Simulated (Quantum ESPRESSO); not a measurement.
# TePb (Fm-3m): what a setting does to the phonons, part 2 of 7

Which settings are enough for the phonons of TePb (Fm-3m)?

Quantum ESPRESSO 7.5; DFT LDA, scalar-relativistic, plane waves, PseudoDojo norm-conserving pseudopotentials.

So far. Step 2 (A first look): A gap of 0.66 eV opens on this mesh, so the crystal is taken as an insulator; the start stands at -1.7 GPa. Step 4 (Self-consistent run for the response): The cell stands at -0.0030 GPa, close enough for phonons. The relaxed cell has a = 6.380 Å (conventional setting).

### Step 5. Linear response at Γ

At q = 0 one unit cell holds all displacements; symmetry groups them into irreducible representations that are solved one by one. The response to a field gives ε∞ and the Born charges, which polar modes need.

File ph.in:

```
phonons
 &inputph
    prefix='x',
    outdir='./tmp',
    fildyn='g.dyn',
    tr2_ph=1.0d-18,
    epsil=.true.,
 /
0.000000000000 0.000000000000 0.000000000000
```

Launch:

```console
OMP_NUM_THREADS=1 mpirun -n 8 ph.x -nk 8 -in ph.in > ph.out
```

Output:

```text
[banners, grids, parts of the stress and lines that vanish by symmetry left out]
[banner, memory and clock lines left out]
Program PHONON v.7.5

     ./tmp/x.save/

     IMPORTANT: XC functional enforced from input :
     Exchange-correlation= PW
                           (   1   4   0   0   0   0   0)
     Any further DFT definition will be discarded
     Please, verify this is what you really want

     G-vector sticks info

     Reading collected, re-writing distributed wavefunctions in ./tmp/

     Number and degeneracy of irreps per q-point
       N         xq(1)         xq(2)         xq(3)   N irreps
       1   0.000000000   0.000000000   0.000000000       2
        3   3

     Calculation of q =    0.0000000   0.0000000   0.0000000

     phonons

     bravais-lattice index     =            2
     lattice parameter (alat)  =      12.0572  a.u.
     unit-cell volume          =     438.2063 (a.u.)^3
     number of atoms/cell      =            2
     number of atomic types    =            2
     kinetic-energy cut-off    =      82.0000  Ry
     charge density cut-off    =     328.0000  Ry
     convergence threshold     =      1.0E-18
     beta                      =       0.7000
     number of iterations used =            4
     Exchange-correlation= PW
                           (   1   4   0   0   0   0   0)

     celldm(1)=   12.05719  celldm(2)=    0.00000  celldm(3)=    0.00000
     celldm(4)=    0.00000  celldm(5)=    0.00000  celldm(6)=    0.00000

     crystal axes: (cart. coord. in units of alat)
               a(1) = ( -0.5000  0.0000  0.5000 )
               a(2) = (  0.0000  0.5000  0.5000 )
               a(3) = ( -0.5000  0.5000  0.0000 )

     reciprocal axes: (cart. coord. in units 2 pi/alat)
               b(1) = ( -1.0000 -1.0000  1.0000 )
               b(2) = (  1.0000  1.0000  1.0000 )
               b(3) = ( -1.0000  1.0000 -1.0000 )

     Atoms inside the unit cell:

     Cartesian axes

     site n.  atom      mass           positions (alat units)
        1  Te    127.6000   tau(    1) = (   -0.50000    0.50000    0.50000  )
        2  Pb    207.2000   tau(    2) = (    0.00000    0.00000    0.00000  )

     Computing dynamical matrix for
                    q = (   0.0000000   0.0000000   0.0000000 )

     49 Sym.Ops. (with q -> -q+G )

     G cutoff = 1207.8320  (  43895 G-vectors)     FFT grid: ( 50, 50, 50)
     number of k points=    29
                       cart. coord. in units 2pi/alat
        k(    1) = (   0.0000000   0.0000000   0.0000000), wk =   0.0039062
        k(    2) = (  -0.1250000   0.1250000  -0.1250000), wk =   0.0312500
        k(    3) = (  -0.2500000   0.2500000  -0.2500000), wk =   0.0312500
        [... further k-points left out ...]

     PseudoPot. # 1 for Te read from file:
     ./pseudo/Te.upf
     Pseudo is Norm-conserving + core correction, Zval = 16.0
     Using radial grid of 1278 points,  6 beta functions with:
                l(1) =   0
                l(2) =   0
                l(3) =   1
                l(4) =   1
                l(5) =   2
                l(6) =   2

     PseudoPot. # 2 for Pb read from file:
     ./pseudo/Pb.upf
     Pseudo is Norm-conserving + core correction, Zval = 14.0
     Using radial grid of 1638 points,  6 beta functions with:
                l(1) =   0
                l(2) =   0
                l(3) =   1
                l(4) =   1
                l(5) =   2
                l(6) =   2

     Mode symmetry, O_h (m-3m)  point group:

     Electric field:
     Dielectric constant
     Born effective charges as d Force / d E

     Atomic displacements:
     There are    2 irreducible representations

     Representation     1      3 modes -  To be done

     Representation     2      3 modes -  To be done

     Alpha used in Ewald sum =   2.8000

     Electric Fields Calculation

      iter #   1   av.it.:   7.3
      thresh= 1.000E-02 alpha_mix =  0.700 |ddv_scf|^2 =  1.581E-07

      iter #   2   av.it.:  14.3
      thresh= 3.976E-05 alpha_mix =  0.700 |ddv_scf|^2 =  6.465E-08

      iter #   3   av.it.:  13.8
      thresh= 2.543E-05 alpha_mix =  0.700 |ddv_scf|^2 =  1.508E-09

      iter #   4   av.it.:  14.3
      thresh= 3.884E-06 alpha_mix =  0.700 |ddv_scf|^2 =  8.724E-11

      iter #   5   av.it.:  14.0
      thresh= 9.340E-07 alpha_mix =  0.700 |ddv_scf|^2 =  4.619E-12

      iter #   6   av.it.:  14.1
      thresh= 2.149E-07 alpha_mix =  0.700 |ddv_scf|^2 =  7.602E-15

      iter #   7   av.it.:  14.2
      thresh= 8.719E-09 alpha_mix =  0.700 |ddv_scf|^2 =  3.767E-17

      iter #   8   av.it.:  14.2
      thresh= 6.138E-10 alpha_mix =  0.700 |ddv_scf|^2 =  1.351E-18

      iter #   9   av.it.:  14.1
      thresh= 1.162E-10 alpha_mix =  0.700 |ddv_scf|^2 =  5.669E-21

     End of electric fields calculation

          Dielectric constant in cartesian axis

          (      34.583054096      -0.000000000       0.000000000 )
          (      -0.000000000      34.583054096      -0.000000000 )
          (       0.000000000      -0.000000000      34.583054096 )

          Effective charges (d Force / dE) in cartesian axis without acoustic sum rule applied (asr)

           atom    1  Te    Mean Z*:       -5.90127
      Ex  (       -5.90127       -0.00000        0.00000 )
      Ey  (       -0.00000       -5.90127        0.00000 )
      Ez  (        0.00000       -0.00000       -5.90127 )
           atom    2  Pb    Mean Z*:        5.84587
      Ex  (        5.84587       -0.00000        0.00000 )
      Ey  (       -0.00000        5.84587       -0.00000 )
      Ez  (        0.00000       -0.00000        5.84587 )

          Effective charges Sum: Mean:       -0.05540
             -0.05540       -0.00000        0.00000
             -0.00000       -0.05540       -0.00000
              0.00000        0.00000       -0.05540

          Effective charges (d Force / dE) in cartesian axis with asr applied:
           atom    1  Te    Mean Z*:       -5.87357
      E*x (       -5.87357       -0.00000        0.00000 )
      E*y (        0.00000       -5.87357        0.00000 )
      E*z (        0.00000       -0.00000       -5.87357 )
           atom    2  Pb    Mean Z*:        5.87357
      E*x (        5.87357        0.00000       -0.00000 )
      E*y (       -0.00000        5.87357       -0.00000 )
      E*z (       -0.00000        0.00000        5.87357 )

     Representation #   1 modes #   1   2   3

     Self-consistent Calculation

      iter #   1   av.it.:   7.9
      thresh= 1.000E-02 alpha_mix =  0.700 |ddv_scf|^2 =  1.388E-06

      iter #   2   av.it.:  14.2
      thresh= 1.178E-04 alpha_mix =  0.700 |ddv_scf|^2 =  9.074E-07

      iter #   3   av.it.:  13.8
      thresh= 9.526E-05 alpha_mix =  0.700 |ddv_scf|^2 =  8.952E-10

      iter #   4   av.it.:  14.0
      thresh= 2.992E-06 alpha_mix =  0.700 |ddv_scf|^2 =  5.983E-11

      iter #   5   av.it.:  14.6
      thresh= 7.735E-07 alpha_mix =  0.700 |ddv_scf|^2 =  2.279E-12

[...]
End of self-consistent calculation

     Convergence has been achieved

     Representation #   2 modes #   4   5   6

     Self-consistent Calculation

[...]
iter #   3   av.it.:  14.2
      thresh= 9.537E-05 alpha_mix =  0.700 |ddv_scf|^2 =  7.253E-09

      iter #   4   av.it.:  14.1
      thresh= 8.516E-06 alpha_mix =  0.700 |ddv_scf|^2 =  1.170E-10

      iter #   5   av.it.:  14.1
      thresh= 1.082E-06 alpha_mix =  0.700 |ddv_scf|^2 =  4.567E-13

      iter #   6   av.it.:  14.2
      thresh= 6.758E-08 alpha_mix =  0.700 |ddv_scf|^2 =  7.256E-15

      iter #   7   av.it.:  13.9
      thresh= 8.518E-09 alpha_mix =  0.700 |ddv_scf|^2 =  1.636E-16

      iter #   8   av.it.:  13.6
      thresh= 1.279E-09 alpha_mix =  0.700 |ddv_scf|^2 =  3.753E-18

      iter #   9   av.it.:  14.3
      thresh= 1.937E-10 alpha_mix =  0.700 |ddv_scf|^2 =  4.078E-20

     End of self-consistent calculation

     Convergence has been achieved

     Number of q in the star =    1
     List of q in the star:
          1   0.000000000   0.000000000   0.000000000

          Dielectric constant in cartesian axis

          (      34.583054096      -0.000000000       0.000000000 )
          (      -0.000000000      34.583054096      -0.000000000 )
          (       0.000000000      -0.000000000      34.583054096 )

          Effective charges (d Force / dE) in cartesian axis without acoustic sum rule applied (asr)

           atom    1  Te    Mean Z*:       -5.90127
      Ex  (       -5.90127       -0.00000        0.00000 )
      Ey  (       -0.00000       -5.90127        0.00000 )
      Ez  (        0.00000       -0.00000       -5.90127 )
           atom    2  Pb    Mean Z*:        5.84587
      Ex  (        5.84587       -0.00000        0.00000 )
      Ey  (       -0.00000        5.84587       -0.00000 )
      Ez  (        0.00000       -0.00000        5.84587 )

          Effective charges Sum: Mean:       -0.05540
             -0.05540       -0.00000        0.00000
             -0.00000       -0.05540       -0.00000
              0.00000        0.00000       -0.05540

          Effective charges (d Force / dE) in cartesian axis with asr applied:
           atom    1  Te    Mean Z*:       -5.87357
      E*x (       -5.87357       -0.00000        0.00000 )
      E*y (        0.00000       -5.87357        0.00000 )
      E*z (        0.00000       -0.00000       -5.87357 )
           atom    2  Pb    Mean Z*:        5.87357
      E*x (        5.87357        0.00000       -0.00000 )
      E*y (       -0.00000        5.87357       -0.00000 )
      E*z (       -0.00000        0.00000        5.87357 )

     Diagonalizing the dynamical matrix

     q = (    0.000000000   0.000000000   0.000000000 )

 **************************************************************************
     freq (    1) =       0.028849 [THz] =       0.962312 [cm-1]
     freq (    2) =       0.028849 [THz] =       0.962312 [cm-1]
     freq (    3) =       0.028849 [THz] =       0.962312 [cm-1]
     freq (    4) =       1.345091 [THz] =      44.867404 [cm-1]
     freq (    5) =       1.345091 [THz] =      44.867404 [cm-1]
     freq (    6) =       1.345091 [THz] =      44.867404 [cm-1]
 **************************************************************************

     Mode symmetry, O_h (m-3m)  point group:

     freq (   1-   3) =          1.0  [cm-1]   --> T_1u G_15  G_4- I
     freq (   4-   6) =         44.9  [cm-1]   --> T_1u G_15  G_4- I
```

The job ended after 5.8 min (8 MPI ranks of Intel Xeon at 2.70GHz, shared host).

Numbers from this step:

```
miss of the charge sum rule                                       : 0.05540 e
largest acoustic frequency at the zone centre before the sum rule : 0.96 cm⁻¹
highest optical zone-centre mode (no LO-TO term)                  : 44.87 cm⁻¹
lowest optical zone-centre mode                                   : 44.87 cm⁻¹
mean high-frequency dielectric constant                           : 34.58
largest Born charge in size (third of the trace)                  : 5.901 e
```

Born charge (rows field, columns displacement), before the sum rule (e), principal values of the symmetric part by kind of site:

| atom | atoms with these values | low | middle | high | mean |
| --- | --- | --- | --- | --- | --- |
| Te1 | 1 | -5.90 | -5.90 | -5.90 | -5.90 |
| Pb2 | 1 | 5.85 | 5.85 | 5.85 | 5.85 |

In full for Pb2:

```
5.85 0.00 0.00
0.00 5.85 0.00
0.00 0.00 5.85
```

High-frequency dielectric tensor:

```
34.58  0.00  0.00
 0.00 34.58  0.00
 0.00  0.00 34.58
```

The acoustic modes at Γ come out as far as 1.0 cm⁻¹ from zero, where they should vanish, a small numerical error; the Born charges miss their sum rule by 0.055 e, too much: mesh or cutoff is short for the field response.

### Step 6. Zone-centre analysis

A rigid shift of the crystal must cost nothing, but grids and finite bases break this; the acoustic sum rule is imposed before the matrix is diagonalised again. With Born charges the intensities follow, and the static dielectric tensor.

File dynmat.in:

```
 &input
    fildyn='g.dyn',
    asr='simple',
    fileig='dynmat.eig',
    lperm=.true.,
 /
```

Launch:

```console
dynmat.x -in dynmat.in > dynmat.out
```

Output:

```text
[banner, memory and clock lines left out]
Program DYNMAT v.7.5

     Reading Dynamical Matrix from file g.dyn
     ...Force constants read
     ...epsilon and Z* read
     A direction for q was not specified:TO-LO splitting will be absent

     Polarizability (A^3 units)
     multiply by 0.082005 for Clausius-Mossotti correction
       173.537123   -0.000000    0.000000
        -0.000000  173.537123   -0.000000
         0.000000   -0.000000  173.537123

     IR activities are in (D/A)^2/amu units

# mode   [cm-1]    [THz]      IR
    1      0.00    0.0000    0.0000
    2      0.00    0.0000    0.0000
    3      0.00    0.0000    0.0000
    4     44.83    1.3441   10.0790
    5     44.83    1.3441   10.0790
    6     44.83    1.3441   10.0790

Electronic dielectric permittivity tensor (relative, adimensional)
        34.583054   -0.000000    0.000000
        -0.000000   34.583054   -0.000000
         0.000000   -0.000000   34.583054

 ... with zone-center polar mode contributions
       199.277943    0.000000    0.000000
         0.000000  199.277943    0.000000
         0.000000    0.000000  199.277943
```

The job ended after 0.74 s (1 thread).

This step gave:

```yaml
highest_optical_zone_centre_mode_no_lo_to_term: 44.83 cm⁻¹
lowest_optical_zone_centre_mode: 44.83 cm⁻¹
mean_static_dielectric_constant: 199.3
```

Unit eigenvectors of the mass-weighted matrix after the sum rule; no LO-TO term. The modes at Γ (shares of kinetic energy by element, %):

| mode | frequency (cm⁻¹) | symmetry | Te % | Pb % |
| --- | --- | --- | --- | --- |
| 1 | 0.0 | acoustic | 38 | 62 |
| 2 | 0.0 | acoustic | 38 | 62 |
| 3 | 0.0 | acoustic | 38 | 62 |
| 4 | 44.8 | T1u | 62 | 38 |
| 5 | 44.8 | T1u | 62 | 38 |
| 6 | 44.8 | T1u | 62 | 38 |

Displacements in mode 5 (44.8 cm⁻¹), the largest set to 1:
```
Te1  0.00  0.00  1.00
Pb2  0.00  0.00 -0.62
```

Degenerate modes summed, no LO-TO term. Lines of the infrared spectrum (strongest = 100):

| position (cm⁻¹) | lines merged | label | IR intensity, relative |
| --- | --- | --- | --- |
| 45 | 3 | T1u | 100 |

Static dielectric tensor (ions relaxed, fixed cell):

```
199.3   0.0   0.0
  0.0 199.3   0.0
  0.0   0.0 199.3
```

The rule moves no optical mode by more than 0.1 cm⁻¹.

### Step 7. Modes along a direction of q (1 0 0)

A longitudinal polar mode sets up a macroscopic field that stiffens it; the term hangs on the direction from which q goes to zero.

File dynmat.in:

```
 &input
    fildyn='g.dyn',
    asr='simple',
    fileig='dynmat.eig',
    q(1)=1.0,
    q(2)=0.0,
    q(3)=0.0,
 /
```

Launch:

```console
dynmat.x -in dynmat.in > dynmat.out
```

Output:

```text
[banner, memory and clock lines left out]
Program DYNMAT v.7.5

     Reading Dynamical Matrix from file g.dyn
     ...Force constants read
     ...epsilon and Z* read

     Polarizability (A^3 units)
     multiply by 0.082005 for Clausius-Mossotti correction
       173.537123   -0.000000    0.000000
        -0.000000  173.537123   -0.000000
         0.000000   -0.000000  173.537123

     IR activities are in (D/A)^2/amu units

# mode   [cm-1]    [THz]      IR
    1     -0.00   -0.0000    0.0000
    2      0.00    0.0000    0.0000
    3      0.00    0.0000    0.0000
    4     44.83    1.3441   10.0790
    5     44.83    1.3441   10.0790
    6    107.62    3.2264   10.0790
```

Run time: 0.67 s. Hardware: 1 thread.

Read from the output:

```yaml
highest_mode_moved_by_the_lo_to_term: 107.6 cm⁻¹
```

Zone-centre frequencies as printed; negative means imaginary. Modes:

| mode | frequency (cm⁻¹) |
| --- | --- |
| 1 | 0 |
| 2 | 0 |
| 3 | 0 |
| 4 | 44.83 |
| 5 | 44.83 |
| 6 | 107.6 |

The field moves one mode, from 45 to 108 cm⁻¹; the others stay.

### Step 8. Ground state, cutoff 29 Ry

Energy, stress and frequencies converge at unlike rates, so the cutoff is scanned on the frequencies themselves.

File scf.in:

```
 &control
    calculation='scf',
    prefix='x',
    outdir='./tmp',
    pseudo_dir='./pseudo',
    tprnfor=.true.,
    tstress=.true.,
 /
 &system
    ibrav=2,
    celldm(1)=12.05719318,
    nat=2,
    ntyp=2,
    ecutwfc=29.0,
    occupations='fixed',
    nbnd=17,
 /
 &electrons
    conv_thr=1.0d-12,
    mixing_beta=0.7,
    electron_maxstep=100,
 /
ATOMIC_SPECIES
 Te    127.6000  Te.upf
 Pb    207.2000  Pb.upf
ATOMIC_POSITIONS crystal
 Te     0.500000000   0.500000000   0.500000000
 Pb     0.000000000   0.000000000   0.000000000
K_POINTS automatic
 8 8 8 0 0 0
```

Launch:

```console
OMP_NUM_THREADS=1 mpirun -n 8 pw.x -nk 8 -in scf.in > scf.out
```

Output:

```text
[banners, grids, parts of the stress and lines that vanish by symmetry left out]
[banner, memory and clock lines left out]
Program PWSCF v.7.5

[...]
kinetic-energy cutoff     =      29.0000  Ry
     charge density cutoff     =     116.0000  Ry
     scf convergence threshold =      1.0E-12
[...]
Exchange-correlation= SLA  PW   NOGX NOGC
                           (   1   4   0   0   0   0   0)
[...]
48 Sym. Ops., with inversion, found
[...]
number of k points=    29
[...]
End of self-consistent calculation
[...]
highest occupied, lowest unoccupied level (ev):     9.2911    9.8978
!    total energy              =    -342.47580382 Ry
[...]
convergence has been achieved in  12 iterations
[...]
atom    1 type  1   force =    -0.00000000   -0.00000000   -0.00000000
     atom    2 type  2   force =     0.00000000    0.00000000    0.00000000
     Total force =     0.000000     Total SCF correction =     0.000000
[...]
total   stress  (Ry/bohr**3)                   (kbar)     P=    -6551.50
[...]
XML data file, charge density, pseudopotentials, collected wavefunctions
```

Wall time 4.1 s (8 MPI ranks); 30 s of CPU time.

### Step 9. Zone-centre response, cutoff 29 Ry

It starts from a fresh copy of the ground state of step 8.

Changes to ph.in since step 5:

```diff
@@ -4,3 +4,3 @@
     outdir='./tmp',
-    fildyn='g.dyn',
+    fildyn='s.dyn',
     tr2_ph=1.0d-18,
```

Launch:

```console
OMP_NUM_THREADS=1 mpirun -n 8 ph.x -nk 8 -in ph.in > ph.out
```

Output:

```text
[banners, grids, parts of the stress and lines that vanish by symmetry left out]
[banner, memory and clock lines left out]
Program PHONON v.7.5

[...]
Exchange-correlation= PW
                           (   1   4   0   0   0   0   0)
[...]
kinetic-energy cut-off    =      29.0000  Ry
     charge density cut-off    =     116.0000  Ry
     convergence threshold     =      1.0E-18
[...]
Exchange-correlation= PW
                           (   1   4   0   0   0   0   0)
[...]
q = (   0.0000000   0.0000000   0.0000000 )
     49 Sym.Ops. (with q -> -q+G )
     G cutoff =  427.1601  (   9305 G-vectors)     FFT grid: ( 30, 30, 30)
     number of k points=    29
[...]
Mode symmetry, O_h (m-3m)  point group:
[...]
Dielectric constant
[...]
End of electric fields calculation
          Dielectric constant in cartesian axis
          (      27.975539724      -0.000000000       0.000000000 )
[...]
Ey  (        0.00000       -3.99138       -0.00000 )
      Ez  (        0.00000       -0.00000       -3.99138 )
           atom    2  Pb    Mean Z*:        5.77075
      Ex  (        5.77075        0.00000        0.00000 )
      Ey  (        0.00000        5.77075       -0.00000 )
      Ez  (        0.00000       -0.00000        5.77075 )
          Effective charges Sum: Mean:        1.77938
[...]
Effective charges (d Force / dE) in cartesian axis with asr applied:
           atom    1  Te    Mean Z*:       -4.88107
[...]
atom    2  Pb    Mean Z*:        4.88107
[...]
q = (    0.000000000   0.000000000   0.000000000 )
[...]
freq (    1) =      -0.064585 [THz] =      -2.154312 [cm-1]
     freq (    2) =      -0.064585 [THz] =      -2.154312 [cm-1]
     freq (    3) =      -0.064585 [THz] =      -2.154312 [cm-1]
     freq (    4) =       1.220122 [THz] =      40.698874 [cm-1]
     freq (    5) =       1.220122 [THz] =      40.698874 [cm-1]
     freq (    6) =       1.220122 [THz] =      40.698874 [cm-1]
[...]
Mode symmetry, O_h (m-3m)  point group:
     freq (   1-   3) =         -2.2  [cm-1]   --> T_1u G_15  G_4- I
     freq (   4-   6) =         40.7  [cm-1]   --> T_1u G_15  G_4- I
```

Run time: 62 s. Hardware: 8 MPI ranks; 8.2 min of CPU time.

### Step 10. Ground state, cutoff 41 Ry

Changes to scf.in since step 8:

```diff
@@ -13,3 +13,3 @@
     ntyp=2,
-    ecutwfc=29.0,
+    ecutwfc=41.0,
     occupations='fixed',
```

Launch:

```console
OMP_NUM_THREADS=1 mpirun -n 8 pw.x -nk 8 -in scf.in > scf.out
```

Output:

```text
[banners, grids, parts of the stress and lines that vanish by symmetry left out]
[banner, memory and clock lines left out]
Program PWSCF v.7.5

[...]
kinetic-energy cutoff     =      41.0000  Ry
     charge density cutoff     =     164.0000  Ry
     scf convergence threshold =      1.0E-12
[...]
Exchange-correlation= SLA  PW   NOGX NOGC
                           (   1   4   0   0   0   0   0)
[...]
48 Sym. Ops., with inversion, found
[...]
number of k points=    29
[...]
End of self-consistent calculation
[...]
highest occupied, lowest unoccupied level (ev):     9.3255    9.9051
!    total energy              =    -348.73618350 Ry
[...]
convergence has been achieved in  12 iterations
[...]
atom    1 type  1   force =    -0.00000000   -0.00000000    0.00000000
     atom    2 type  2   force =     0.00000000    0.00000000   -0.00000000
     Total force =     0.000000     Total SCF correction =     0.000000
[...]
total   stress  (Ry/bohr**3)                   (kbar)     P=    -1852.55
[...]
XML data file, charge density, pseudopotentials, collected wavefunctions
```

The job ended after 6 s (8 MPI ranks; 45 s of CPU time).

[end of part 2 of 7]

[Host names and launcher messages were left out of these logs when they were recorded.]

[Logs are printed without paths, hosts, clocks, repeated set-up lines and the standing remarks that a program may print on its own settings, such as how far it seeks lower states.]

[Hosts, paths, dates, database ids (printed as entryN), source tags and the programs' standing remarks are cut or masked in the printed files.]
